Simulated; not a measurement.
# Cs2CdCl4: optical spectrum from first principles

What colour and refractive index does Cs2CdCl4 have at this level of theory?

Method: DFT, PBE, plane-wave PAW, default files, scalar-relativistic, independent-particle optical response without local fields.

### 1. The structure

It takes space group I4/mmm (No. 139, tetragonal). The conventional cell has a = 5.260 Å, b = 5.260 Å, c = 16.880 Å, α = 90.00°, β = 90.00°, γ = 90.00°. Nearest to Cs lie 9 Cl at 3.51 to 3.72 Å. Cd has 6 Cl at 2.52 to 2.63 Å nearest. Nearest to Cl lie 2 Cd at 2.63 Å and 4 Cs at 3.57 Å. Nearest to Cl lie 1 Cd at 2.52 Å and 5 Cs at 3.51 to 3.72 Å. Farther neighbours and most contacts between anions are not listed.

Coordinates:

```cif
data_structure
_symmetry_space_group_name_H-M 'I4/mmm'
_symmetry_Int_Tables_number 139
_cell_length_a 5.2600
_cell_length_b 5.2600
_cell_length_c 16.8800
_cell_angle_alpha 90.000
_cell_angle_beta 90.000
_cell_angle_gamma 90.000
_cell_volume 467.03
loop_
_atom_site_label
_atom_site_type_symbol
_atom_site_symmetry_multiplicity
_atom_site_Wyckoff_symbol
_atom_site_fract_x
_atom_site_fract_y
_atom_site_fract_z
_atom_site_occupancy
Cs1 Cs 4 e 0.50000 0.50000 0.14300 1
Cd1 Cd 2 a 0.00000 0.00000 0.00000 1
Cl1 Cl 4 c 0.50000 0.00000 0.00000 1
Cl2 Cl 4 e 0.50000 0.50000 0.35100 1
```

### 2. Ground state and bands

The self-consistent density comes first; it also tells whether there is a gap, which decides the occupations and the need for a Drude term.

This step: DFT, PBE, plane-wave PAW, default files, scalar-relativistic, ground state.

input.yaml

```yaml
crystal:
  lattice:
    - [-2.63, 2.63, 8.44]
    - [2.63, -2.63, 8.44]
    - [2.63, 2.63, -8.44]
  atoms:
    - { symbol: Cs, position: [0.643, 0.643, 0.0] }
    - { symbol: Cs, position: [0.357, 0.357, 0.0] }
    - { symbol: Cd, position: [0.0, 0.0, 0.0] }
    - { symbol: Cl, position: [0.0, 0.5, 0.5] }
    - { symbol: Cl, position: [0.5, 0.0, 0.5] }
    - { symbol: Cl, position: [0.851, 0.851, 0.0] }
    - { symbol: Cl, position: [0.149, 0.149, 0.0] }
kpoints:
  mp_grid: { grid: [6, 6, 6] }
  band_path:
    path:
      - [[0.0, 0.0, 0.0], [0.0, 0.0, 0.5], [-0.04855082, 0.04855082, 0.5], [-0.27427541, 0.27427541, 0.27427541], [0.0, 0.0, 0.0], [0.5, 0.5, -0.5], [0.27427541, 0.72572459, -0.27427541], [0.0, 0.5, 0.0], [0.25, 0.25, 0.25], [0.5, 0.5, -0.04855082], [0.5, 0.5, -0.5]]
      - [[0.0, 0.0, 0.5], [0.25, 0.25, 0.25]]
    npoints: 6
scf:
  occupations: { method: fermi_dirac, width: 0.05 }
  n_extra_bands: 11
hamiltonian:
  xc: pbe
  pseudopotentials: { kind: paw }
output:
  forces: true
  stress: true
  populations: true
  write_bands: true
```

Launch:

```sh
$ dft run input.yaml --threads 4 --pin off --max-ram 8192MiB --backend cpu --events-out ev --progress --plain --runs-dir out
```

Numbers of over 12 decimals in the logs are rounded to 6 here.

Log:

```text
basis.fft_grid_basis auto: the FFT boxes are laid along the combinations [[1, 0, 1], [0, 1, 1], [0, 0, 1]] of the cell's own vectors, 5.260, 5.260 and 9.223 Å long. The dense box has 36×36×64 points. Along the cell's own vectors, as sized, it would have 64×64×64, 3.16 times as many. Of the 16 symmetry operations that the crystal satisfies within crystal.symmetry.tolerance (time reversal apart; of a slab, those that k [...]
scf.n_extra_bands = 11 over 33 filled bands (N_el = 66.0): the run solves 44 bands
Engine: dft, aarch64-unknown-linux-gnu
Pseudopotentials: kind: paw
Pseudopotential: Cs, paw, valence charge 9, recommended cutoff 420 eV (normal), Cs.paw
Pseudopotential: Cd, paw, valence charge 20, recommended cutoff 420 eV (normal), Cd.paw
Pseudopotential: Cl, paw, valence charge 7, recommended cutoff 420 eV (normal), Cl.paw
Functional definition: PBE
  parameter kappa = 0.804
  parameter beta = 0.066725
  exchange = pbe_x(kappa = kappa, mu = beta*pi^2/3)
  correlation = pbe_c(beta = beta)
Crystal: 7 atoms, lattice volume = 233.515 Å³
Basis set: ecut = 420 eV, 4589 PW (Γ), FFT grids on a1+a3, a2+a3, a3, exchange–correlation on 72×72×128 points (8 copies of the dense FFT grid, shifted against one another)
Bands: 44, of which v1, the nominal top of the filled ones, is band 33 counted from 1 (32 counted from 0)
Symmetry: 16 space group operations
Space group: I4/mmm (ITA 139), of the structure as read, at distance tolerance 6.2e-5 Å
k-points: 30 of 216
Non-local potential: Cs, projectors of the file, l = 0: 3, l = 1: 2, l = 2: 2, l = 3: 2
Non-local potential: Cd, projectors of the file, l = 0: 3, l = 1: 2, l = 2: 2, l = 3: 1
Non-local potential: Cl, projectors of the file, l = 0: 2, l = 1: 2, l = 2: 2
PAW form: soft (Blöchl's): semilocal exchange-correlation on the pseudo side does not see the compensation charge
PAW one-centre angular grid: Cs, 194 points (default); XC on 64 Gauss nodes
PAW one-centre angular grid: Cd, 590 points (default); XC on 64 Gauss nodes
PAW one-centre angular grid: Cl, 110 points (default); XC on 64 Gauss nodes
Initial density: superposition of atomic densities (neutral atoms: chi_scale 0, normalization atom), corrected by the library's trained network
Initial wavefunctions: pseudopotential atomic-orbital guess
Functional: x = pbe(κ = 0.804, μ = 0.219515), c = pbe(β = 0.066725)
SCF iter   1: F=—  HF=-23925.445939 eV  |F-HF|=—  |Δ(HF+E_count)|=         —  Δρ=3.58e-4  dr2=4.18e-4  ethr=1.77e-3  ⟨swp⟩=8.7  Hψ=6421  notcnv=0  defer=22
preconditioner: auto → Resta (q_TF=auto, 2.210 Å⁻¹)  ε∞=3.0  [insulator: Δε(μ)=3.375 eV  Ē_g=13.234 eV  σ=0.050 eV  W_gap=1.00  n_scr=32 (ndim 8)  ℏωp=18.5 eV  f_vac=0.125  D(μ)=0.00/eV (n_scr^D=0)  ε∞_Penn≈3.0]
SCF iter   2: F=—  HF=-23925.447803 eV  |F-HF|=—  |Δ(HF+E_count)|=   1.86e-3  Δρ=2.60e-4  dr2=2.21e-4  ethr=6.33e-7  ⟨swp⟩=3.2  Hψ=3089  notcnv=0  defer=61
SCF iter   3: F=—  HF=-23925.447823 eV  |F-HF|=—  |Δ(HF+E_count)|=   1.99e-5  Δρ=1.18e-4  dr2=4.20e-5  ethr=3.35e-7  ⟨swp⟩=2.0  Hψ=1537  notcnv=0  defer=61
SCF iter   4: F=—  HF=-23925.447971 eV  |F-HF|=—  |Δ(HF+E_count)|=   1.48e-4  Δρ=1.81e-5  dr2=1.13e-6  ethr=6.37e-8  ⟨swp⟩=2.0  Hψ=1961  notcnv=0  defer=61
SCF iter   5: F=—  HF=-23925.447972 eV  |F-HF|=—  |Δ(HF+E_count)|=   9.80e-7  Δρ=9.94e-6  dr2=2.60e-7  ethr=1.71e-9  ⟨swp⟩=2.0  Hψ=1839  notcnv=0  defer=61
SCF iter   6: F=-23925.447972 eV  HF=-23925.447972 eV  |F-HF|=1.03e-8  |Δ(HF+E_count)|=   3.61e-9  Δρ=2.75e-6  dr2=2.22e-8  ethr=1.52e-10  ⟨swp⟩=11.2  Hψ=6428  notcnv=0
SCF 1 converged in 6 iterations: F = -23925.447972 eV  dr2 = 2.22e-8
  greatest PAW one-centre occupation: 1.000 electrons in one spin orbital (limit 2), on the Cd atom at site 2 (counted from 0), in its partial waves of l = 0
NSCF: frozen V_eff on 68 k-points
SCF converged after 6 iterations
Free energy (F): -23925.447972 eV
Harris-Foulkes:  -23925.447972 eV  (|F-HF|=1.03e-8)
Internal energy: -23925.447972 eV  (E = F + TS)
E sigma→0 (E₀):  -23925.447972 eV
Fermi energy:    4.615658 eV
--- Per-component energies (eV) ---
  E_band       = -728.623601
  E_kinetic    = 1437.703214
  E_local      = -7450.278879  (includes V_loc(G=0)·N_el)
  E_nonlocal   = 209.689288
  E_hartree    = 3305.867225
  E_xc         = -956.196390
  E_vxc        = -965.654630  (∫ρ·V_xc dr)
  E_paw        = -16855.709300  (= ΣΔE_a)
  E_vpaw       = -571.826436  (= ΣTr[D̂ρ^β])
  E_aug_tail   = 0.000370  (compensation charges beyond the density's cutoff)
  E_ewald      = -3616.523498
  E_smearing   = -0.000000  (= −TS)
  E_closure    = -0.000000  (closes the sum)
  Σ components = -23925.447972   (vs F -23925.447972, Δ=0.00e0)
--- Forces (eV/Å), atoms counted from 1 ---
  atom   1  Cs     0.00000000     0.00000000    -0.03052639
  atom   2  Cs     0.00000000     0.00000000     0.03052639
  atom   3  Cd     0.00000000     0.00000000    -0.00000000
  atom   4  Cl     0.00000000     0.00000000     0.00000000
  atom   5  Cl     0.00000000     0.00000000     0.00000000
  atom   6  Cl     0.00000000    -0.00000000    -0.60656227
  atom   7  Cl     0.00000000     0.00000000     0.60656227
  max |Σ_I F_I| component: 2.22e-16 eV/Å
--- Stress (GPa, compression-positive) ---
        1.600854       0.000000      -0.000000
        0.000000       1.600854      -0.000000
        0.000000       0.000000       2.332542
  P = ⅓ Tr σ = 1.8448 GPa (18.448 kbar)
--- Band table (eV; the first three rows and the last of 30) ---
  k-point 0: bands = [... 29 lower, 2.0907, 2.1880, 2.2762, 2.2762, 6.2492, 8.1341, 9.0464, 9.3163, ... 7 higher]
  k-point 1: bands = [... 29 lower, 2.2109, 2.2119, 2.3247, 2.3611, 6.8588, 8.6068, 9.0176, 9.8037, ... 7 higher]
  k-point 2: bands = [... 29 lower, 2.3360, 2.4228, 2.5372, 2.5782, 8.1920, 8.9600, 9.1533, 9.8952, ... 7 higher]
  k-point 29: bands = [... 29 lower, 2.1038, 2.1038, 2.2905, 2.2905, 6.5410, 8.3619, 8.5094, 9.1575, ... 7 higher]
--- Löwdin populations: 7 sites ---
  site symbol       q [e]
     0     Cs      8.2174
     1     Cs      8.2174
     2     Cd     18.6178
     3     Cl      7.6622
     4     Cl      7.6622
     5     Cl      7.6651
     6     Cl      7.6651
  spilling = 0.004437 (of n_electrons = 66.000000)
```

It took 10 s on 4 threads of Arm Neoverse V1, shared host; peak memory 0.83 GiB; 40 s of CPU time.

Reading the cycles: dr2 is the Hartree energy of the density residual (eV), the measure of convergence; HF is the Harris–Foulkes estimate of the energy, which meets the free energy F at convergence.

Numbers from this step:

```
free energy                  : -23925.4480 eV
Fermi energy                 : 4.616 eV
gap by band count            : 3.387 eV
electrons                    : 66
symmetry operations          : 16
pressure                     : 1.845 GPa
gap on the k-mesh            : 3.387 eV
volume                       : 233.5 Å³
gap on the path              : 3.387 eV
least direct gap on the path : 3.973 eV
```

There is a gap, 3.39 eV on the path, so no carriers' term is needed. The cell is left with a pressure of 1.8 GPa and forces up to 0.61 eV/Å, as it stands unrelaxed at this level.

Electronic bands along the path, in eV, zero at the Fermi level; v1 is the highest filled band, c1 the lowest empty one:

| point | v4 | v3 | v2 | v1 | c1 | c2 | c3 | c4 |
| --- | --- | --- | --- | --- | --- | --- | --- | --- |
| Γ | -2.52 | -2.43 | -2.34 | -2.34 | 1.63 | 3.52 | 4.43 | 4.70 |
| halfway | -2.33 | -2.23 | -2.22 | -2.21 | 2.87 | 4.30 | 4.46 | 5.56 |
| X | -2.15 | -2.14 | -1.87 | -1.75 | 3.86 | 4.62 | 4.72 | 4.85 |
| halfway | -2.16 | -2.14 | -1.87 | -1.77 | 3.87 | 4.57 | 4.78 | 4.78 |
| Y | -2.17 | -2.14 | -1.88 | -1.80 | 3.91 | 4.50 | 4.62 | 4.88 |
| halfway | -2.36 | -2.34 | -2.16 | -1.85 | 3.79 | 4.42 | 4.42 | 5.38 |
| S | -2.54 | -2.52 | -2.14 | -1.85 | 3.46 | 4.61 | 4.68 | 5.62 |
| halfway | -2.58 | -2.44 | -2.23 | -2.18 | 2.49 | 4.18 | 4.52 | 5.34 |
| Γ | -2.52 | -2.43 | -2.34 | -2.34 | 1.63 | 3.52 | 4.43 | 4.70 |
| halfway | -2.52 | -2.52 | -2.33 | -2.33 | 1.80 | 3.59 | 4.07 | 4.70 |
| Z | -2.51 | -2.51 | -2.33 | -2.33 | 1.93 | 3.75 | 3.89 | 4.54 |
| halfway | -2.59 | -2.40 | -2.26 | -2.17 | 2.38 | 4.03 | 4.28 | 5.00 |
| S1 | -2.54 | -2.52 | -2.14 | -1.85 | 3.46 | 4.61 | 4.68 | 5.62 |
| halfway | -2.53 | -2.52 | -2.14 | -1.85 | 3.53 | 4.55 | 4.76 | 5.63 |
| N | -2.53 | -2.51 | -2.14 | -1.86 | 3.57 | 4.51 | 4.79 | 5.61 |
| halfway | -2.32 | -2.32 | -2.17 | -1.86 | 3.97 | 4.40 | 4.42 | 5.13 |
| P | -2.19 | -2.15 | -1.88 | -1.75 | 4.10 | 4.10 | 4.74 | 5.05 |
| halfway | -2.16 | -2.15 | -1.88 | -1.77 | 3.93 | 4.36 | 4.74 | 4.95 |
| Y1 | -2.17 | -2.14 | -1.88 | -1.80 | 3.91 | 4.50 | 4.62 | 4.88 |
| halfway | -2.31 | -2.29 | -2.23 | -2.17 | 2.77 | 4.08 | 4.56 | 5.14 |
| Z | -2.51 | -2.51 | -2.33 | -2.33 | 1.93 | 3.75 | 3.89 | 4.54 |
| jump to X | -2.15 | -2.14 | -1.87 | -1.75 | 3.86 | 4.62 | 4.72 | 4.85 |
| halfway | -2.15 | -2.15 | -1.88 | -1.75 | 3.92 | 4.37 | 4.73 | 5.06 |
| P | -2.19 | -2.15 | -1.88 | -1.75 | 4.10 | 4.10 | 4.74 | 5.05 |

(Part 1 of 2 ends here.)

[Logs are printed without paths, hosts, clocks, repeated set-up lines and the standing remarks that a program may print on its own settings, such as how far it seeks lower states.]

[Hosts, paths, dates, database ids (printed as entryN), source tags and the programs' standing remarks are cut or masked in the printed files.]
